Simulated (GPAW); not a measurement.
# Bands by layer and vacuum level of bilayer BN

How far below the vacuum do the levels of bilayer BN lie, and where along the normal do they sit?

Method: DFT, PBEsol, PAW datasets of GPAW, plane waves, scalar-relativistic, in GPAW 26.7.0.

The database entry behind the starting cell differs from later determinations by our own check (about 0.3 % short, minor phase), so it need not match the best structure at ambient conditions.

**1. Starting point**

The structure is hexagonal, space group P6_3/mmc (No. 194). Conventional cell: a = 2.498 Å, b = 2.498 Å, c = 6.636 Å, α = 90.00°, β = 90.00°, γ = 120.00°. N has 3 B at 1.44 Å nearest. Nearest to B lie 3 N at 1.44 Å. Farther neighbours and most contacts between anions are not listed.

Coordinates:

```cif
data_structure
_symmetry_space_group_name_H-M 'P6_3/mmc'
_symmetry_Int_Tables_number 194
_cell_length_a 2.4982
_cell_length_b 2.4982
_cell_length_c 6.6357
_cell_angle_alpha 90.000
_cell_angle_beta 90.000
_cell_angle_gamma 120.000
_cell_volume 35.87
loop_
_atom_site_label
_atom_site_type_symbol
_atom_site_symmetry_multiplicity
_atom_site_Wyckoff_symbol
_atom_site_fract_x
_atom_site_fract_y
_atom_site_fract_z
_atom_site_occupancy
N1 N 2 d 0.66667 0.33333 0.25000 1
B1 B 2 c 0.66667 0.33333 0.75000 1
```

**2. The crystal that the slab is cut from**

The crystal itself, as given and without relaxation, is the reference for what the surface changes.

File run.py:

```python
import json
import numpy as np
from ase import Atoms
from ase.parallel import paropen
from gpaw import GPAW, PW, FermiDirac, Mixer, MixerDif, setup_paths

setup_paths.insert(0, '.')
atoms = Atoms(['N', 'N', 'B', 'B'],
              cell=[[2.49824, 0.0, 0.0], [-1.24912, 2.163539, 0.0], [0.0, 0.0, 6.6357]],
              scaled_positions=[[0.666667, 0.333333, 0.25], [0.333333, 0.666667, 0.75], [0.666667, 0.333333, 0.75], [0.333333, 0.666667, 0.25]],
              pbc=(True, True, True))
params = dict(mode=PW(500),
              xc='PBEsol',
              kpts={'size': (12, 12, 4), 'gamma': True},
              occupations=FermiDirac(0.02),
              nbands=-12,
              maxiter=200,
              txt='gs.txt')
atoms.calc = calc = GPAW(**params)
atoms.get_potential_energy()
ef = calc.get_fermi_level()
nk, ns = len(calc.get_ibz_k_points()), calc.get_number_of_spins()
out = dict(free=atoms.get_potential_energy(force_consistent=True), ef=ef, nel=calc.get_number_of_electrons(), cell=atoms.cell[:], frac=atoms.get_scaled_positions(wrap=False),
           eig=[[calc.get_eigenvalues(k, s) for k in range(nk)] for s in range(ns)], forces=atoms.get_forces(apply_constraint=False))
out['site_potential'] = calc.get_atomic_electrostatic_potentials()
dense = calc.fixed_density(kpts={'size': (18, 18, 6), 'gamma': True}, txt='dos.txt')
out['eig_dense'] = [[dense.get_eigenvalues(k, s) for k in range(len(dense.get_ibz_k_points()))] for s in range(ns)]
dos = dense.dos(shift_fermi_level=False)
e = ef + np.arange(-30, 12, 0.05)
out['e'], out['dos'] = e - ef, dos.raw_dos(e, width=0.1)
with paropen('out.json', 'w') as f:
    json.dump(out, f, default=lambda a: a.tolist())
```

Launch:

```
gpaw-setup -f PBEsol N > setup.log
gpaw-setup -f PBEsol B > setup.log
OMP_NUM_THREADS=1 mpirun -n 4 gpaw python run.py > run.log
```

Numbers of over 12 decimals in the logs are rounded to 6 here.

Log:

```text
__  _  _
 | _ |_)|_||  |
 |__||  | ||/\| - 26.7.0

units:  Angstrom and eV
cores:  4
OpenMP: True

Versions:

Paths:

Git-hashes:

OMP_NUM_THREADS: 1

Environment variables:
  GPAW_CPUPY:          False
  GPAW_DEBUG:          False
  GPAW_MPI_BACKEND:    cgpaw
  GPAW_MPI_OPTIONS:    None
  GPAW_NO_C_EXTENSION: False
  GPAW_NO_GPU_MPI:     False
  GPAW_TRACE:          False
  GPAW_USE_GPUS:       False

Input parameters:
  mode=PW(ecut=500.0),
  kpts=MonkhorstPack(size=(12, 12, 4), gamma=True),
  maxiter=200,
  nbands=-12,
  occupations=Occupations(name='fermi-dirac', width=0.02, fixmagmom=False),
  xc=XC(name='PBEsol')

Diagonalizing LCAO Hamiltonian
Converting LCAO to pw mode

        N B

        B N

Atoms  # Å, Bohr magnetons
|   | symbol |         x |        y |        z |    initial magnetic moments |
|---|--------|-----------|----------|----------|-----------------------------|
| 0 |      N |  1.249121 | 0.721179 | 1.658925 | ( 0.0000,  0.0000,  0.0000) |
| 1 |      N | -0.000001 | 1.442360 | 4.976775 | ( 0.0000,  0.0000,  0.0000) |
| 2 |      B |  1.249121 | 0.721179 | 4.976775 | ( 0.0000,  0.0000,  0.0000) |
| 3 |      B | -0.000001 | 1.442360 | 1.658925 | ( 0.0000,  0.0000,  0.0000) |

Unit cell  # Å
| periodic |         x |        y |        z |  lengths |     angles |
|----------|-----------|----------|----------|----------|------------|
|      yes |  2.498240 | 0.000000 | 0.000000 | 2.498240 |  90.000000 |
|      yes | -1.249120 | 2.163539 | 0.000000 | 2.498240 |  90.000000 |
|      yes |  0.000000 | 0.000000 | 6.635700 | 6.635700 | 120.000003 |

Number of symmetries: 2
Symmetry operations  # r_c * U_cc + t_c -> r_c
|   | kind |            matrix            |
|---|------|------------------------------|
| 0 |  E   |  1, 0, 0,  0, 1, 0,  0, 0, 1 |
| 1 |  i   | -1, 0, 0,  0,-1, 0,  0, 0,-1 |

BZ-sampling:
  Number of BZ points: 576
  Number of IBZ points: 292

  Monkhorst-Pack size: [12, 12, 4]
  Monkhorst-Pack shift: [0.041667, 0.041667, 0.125]

K-points  # in reciprocal-cell coordinates
|     |                                coordinates |     weight |
|-----|--------------------------------------------|------------|
|   0 | ( -0.00000000,  -0.00000000,   0.00000000) | 0.00173611 |
|   1 | ( -0.00000000,  -0.00000000,   0.25000000) | 0.00347222 |
|   2 | ( -0.00000000,  -0.00000000,   0.50000000) | 0.00173611 |
|   3 | ( -0.00000000,   0.08333333,  -0.25000000) | 0.00347222 |
|   4 | ( -0.00000000,   0.08333333,   0.00000000) | 0.00347222 |
|   5 | ( -0.00000000,   0.08333333,   0.25000000) | 0.00347222 |
|   6 | ( -0.00000000,   0.08333333,   0.50000000) | 0.00347222 |
|   7 | ( -0.00000000,   0.16666667,  -0.25000000) | 0.00347222 |
|   8 | ( -0.00000000,   0.16666667,   0.00000000) | 0.00347222 |
|   9 | ( -0.00000000,   0.16666667,   0.25000000) | 0.00347222 |
| ... |                                            |            |
| 291 | (  0.50000000,   0.50000000,   0.50000000) | 0.00173611 |

Plane wave coefficients: 938
Cutoff: 500.0 eV

Spin-components: 1 (collinear spins)
Bands:           20
Projectors:      20
Spin-degeneracy: 2
Datatype:        complex128

  Storage: CPU
  Wave functions: 82_507_520 bytes (20_626_880 per core)
  Projectors: 94_883_648 bytes (23_720_912 per core)

Parallelization:
  kpt:    4
  domain: 1
  band:   1

Density:
  Valence electrons: 16.0
  Components: 1
  Grid points: [14 14 35]
  Charge: 0.0  # |e|

Potential:
  Grid points: [14 14 35]

species:
  N:
    name:    Nitrogen
    Z:       7.0
    valence: 5
    core:    2
    charge:  0.0  # [|e|]
    compensation charges:
      type: gauss
      rc: 0.18  # [Å]
      lmax: 2
    cutoffs:
      filter: 1.11  # [Å]
      core: 0.96  # [Å]
    projectors
    | kind |    occ | energy [eV] | rcut [Å] |
    |------|--------|-------------|----------|
    |   2s |  2.000 |     -18.455 |    0.603 |
    |   2p |  3.000 |      -7.035 |    0.529 |
    |    s |        |       8.756 |    0.603 |
    |    p |        |      20.177 |    0.529 |
    |    d |        |       0.000 |    0.577 |

    Using partial waves for N as LCAO basis

  B:
    name:    Boron
    Z:       5.0
    valence: 3
    core:    2
    charge:  0.0  # [|e|]
    compensation charges:
      type: gauss
      rc: 0.20  # [Å]
      lmax: 2
    cutoffs:
      filter: 1.14  # [Å]
      core: 1.42  # [Å]
    projectors
    | kind |    occ | energy [eV] | rcut [Å] |
    |------|--------|-------------|----------|
    |   2s |  2.000 |      -9.361 |    0.635 |
    |   2p |  1.000 |      -3.555 |    0.635 |
    |    s |        |      17.850 |    0.635 |
    |    p |        |      23.657 |    0.635 |
    |    d |        |       0.000 |    0.635 |

    Using partial waves for B as LCAO basis

Reference energy: -4283.654871  # eV

eigensolver:
  PPCG
  Converge bands: occupied
  niter=2

density mixing:
  MSR1-Mixer
  Pratt-step length: 0.05
  Maximum mixing coefficient: 0.75
  Old densities: 10
  SVD Regularization: 0.005
  Good broyden scale: 1.0
  Trust region scale: 1.0
  Backstep threshold: 4.0
  History deletion threshold: 6.0
  Fourier metric: weight=20.0, sigma=0.015

occupation numbers:
  Fermi-Dirac:
    width: 0.0200  # eV

poisson solver:
  ecut: 4000.0  # eV

xc functional:
  name: PBEsol with 2 nearest neighbor stencil

Initialization done in: 1.209 s

convergence criteria:
- Maximum [total energy] change in last 3 cyles: 0.0005 eV / valence electron
- Maximum integral of absolute [dens]ity change: 0.0001 electrons / valence electron
- Maximum integral of absolute [eigenst]ate change: 4e-08 eV^2 / valence electron
maximum number of iterations: 200

SCF iterations
|iter     |     time |      energy | eigst |  dens |
|---------|----------|-------------|-------|-------|
|iter:   1|       0s |  -38.396305 | +0.44 |       |
|iter:   2|       1s |  -37.836991 | -1.41 | -0.66 |
|iter:   3|       2s |  -35.561023 | -1.01 | -0.71 |
|iter:   4|       2s |  -35.506574 | -2.51 | -1.34 |
|iter:   5|       3s |  -35.502221 | -3.25 | -1.74 |
|iter:   6|       4s |  -35.502304c| -4.75 | -2.36 |
|iter:   7|       5s |  -35.502306c| -6.45 | -3.49 |
|iter:   8|       5s |  -35.502307c| -7.78c| -4.01c|

Converged in 8 steps
SCF loop duration: 6.064 s (0.758 s/step)
Energy contributions relative to reference atoms: (reference = -4283.654871)

Energy contributions:
  Kinetic:          30.493491
  Coulomb:         -29.560363
  Zero:             -0.133525
  External:          0.000000
  Xc:              -36.301909
  Entropy:          -0.000000
  Spinorbit:         0.000000
  ----------------------------
  Free energy:     -35.502307
  Extrapolated:    -35.502307

dipole moment: (0.000001, 0.000002, 0.000006)  # |e|*Ang

Fermi level: 4.903
Eigenvalues  # (at kpt = [-0.000, -0.000, 0.000])
| band index |      eig [eV] | occ [0-2] |
|------------|---------------|-----------|
|          0 |       -13.882 |     2.000 |
|          1 |       -13.582 |     2.000 |
|          2 |        -2.312 |     2.000 |
|          3 |        -0.120 |     2.000 |
|          4 |         2.724 |     2.000 |
|          5 |         2.724 |     2.000 |
|          6 |         2.803 |     2.000 |
|          7 |         2.803 |     2.000 |
|          8 |         9.040 |     0.000 |
|          9 |        14.312 |     0.000 |
|         10 |        15.579 |     0.000 |
|         11 |        15.579 |     0.000 |
|         12 |        15.697 |     0.000 |
|         13 |        15.698 |     0.000 |
|         14 |        16.265 |     0.000 |
|         15 |        17.184 |     0.000 |
|        ... |               |           |
|         19 |        29.081 |     0.000 |

Gap: 4.153 eV
Transition (v -> c):
  (s=0, k=209, n=7, [0.33, 0.33, 0.50]) -> (s=0, k=23, n=8, [-0.00, 0.50, 0.00])
Direct/indirect transitions are different
Direct gap: 4.569 eV
Transition at: (s=0, k=209, n=7, [0.33, 0.33, 0.50])

Forces  # eV/Ang
|        x |        y |        z |
|----------|----------|----------|
| -0.00043 | -0.00003 |  0.03853 |  # N    0
|  0.00043 |  0.00003 | -0.03853 |  # N    1
| -0.00011 | -0.00022 | -0.00178 |  # B    2
|  0.00011 |  0.00022 |  0.00178 |  # B    3

Force computation time: 0.072  # s

timing:  # [seconds]
  Total:  22.526  # ━━━━━━━━━━━━━━━━━━━━━━━━━━━━━━━━━━━━━━━━━━━━━━━━━━━━━━━━━
  Init:    1.005  # ━━╸
  SCF:     6.064  # ━━━━━━━━━━━━━━━╸
  Forces:  0.072  #

Max RSS: 352.660  # MiB
```

Elapsed: 24 s, on 4 MPI ranks of AMD EPYC 9R45, shared host; 94 s of CPU time.

This step gave:

* free energy: -35.50 eV
* Fermi energy: 4.903 eV
* gap from the DOS mesh: 4.114 eV

The DOS has structure finer than the step of the table below, so its rows give means over 0.5 eV, whole bins alone (the curve runs from -19.1 to 7.99 eV). Peaks (eV: height): -14.71: 2.70, -5.81: 2.05, -4.61: 2.29, -4.21: 2.60, -3.91: 2.82, -3.21: 2.36, -2.61: 2.07.

Table of DOS by E, zero at the valence-band maximum; means over each step:

```csv
E (eV),DOS (states/eV/cell)
-18.5,0
-18.0,0.128
-17.5,0.701
-17.0,0.791
-16.5,0.839
-16.0,0.914
-15.5,1.05
-15.0,1.53
-14.5,1.69
-14.0,0.348
-13.5,0
-13.0,0
-12.5,0
-12.0,0
-11.5,0
-11.0,0
-10.5,0
-10.0,0
-9.5,6.0e-5
-9.0,0.512
-8.5,1.36
-8.0,1.47
-7.5,0.772
-7.0,0.881
-6.5,0.917
-6.0,1.07
-5.5,1.32
-5.0,1.43
-4.5,1.96
-4.0,2.36
-3.5,1.59
-3.0,1.55
-2.5,1.42
-2.0,1.44
-1.5,1.45
-1.0,1.10
-0.5,1.00
0.0,0.398
0.5,2.0e-4
1.0,0
1.5,0
2.0,0
2.5,0
3.0,0
3.5,0
4.0,0.0717
4.5,0.855
5.0,1.04
5.5,1.09
6.0,0.861
6.5,0.768
7.0,0.825
7.5,0.927
```

[end of part 1 of 3]

[Logs are printed without paths, hosts, clocks, repeated set-up lines and the standing remarks that a program may print on its own settings, such as how far it seeks lower states.]

[Hosts, paths, dates, database ids (printed as entryN), source tags and the programs' standing remarks are cut or masked in the printed files.]

[Maps of the electrostatic potential energy from the unnamed code leave out the sawtooth potential of an applied field or a dipole correction, so their vacuum need not be flat; work functions include it.]
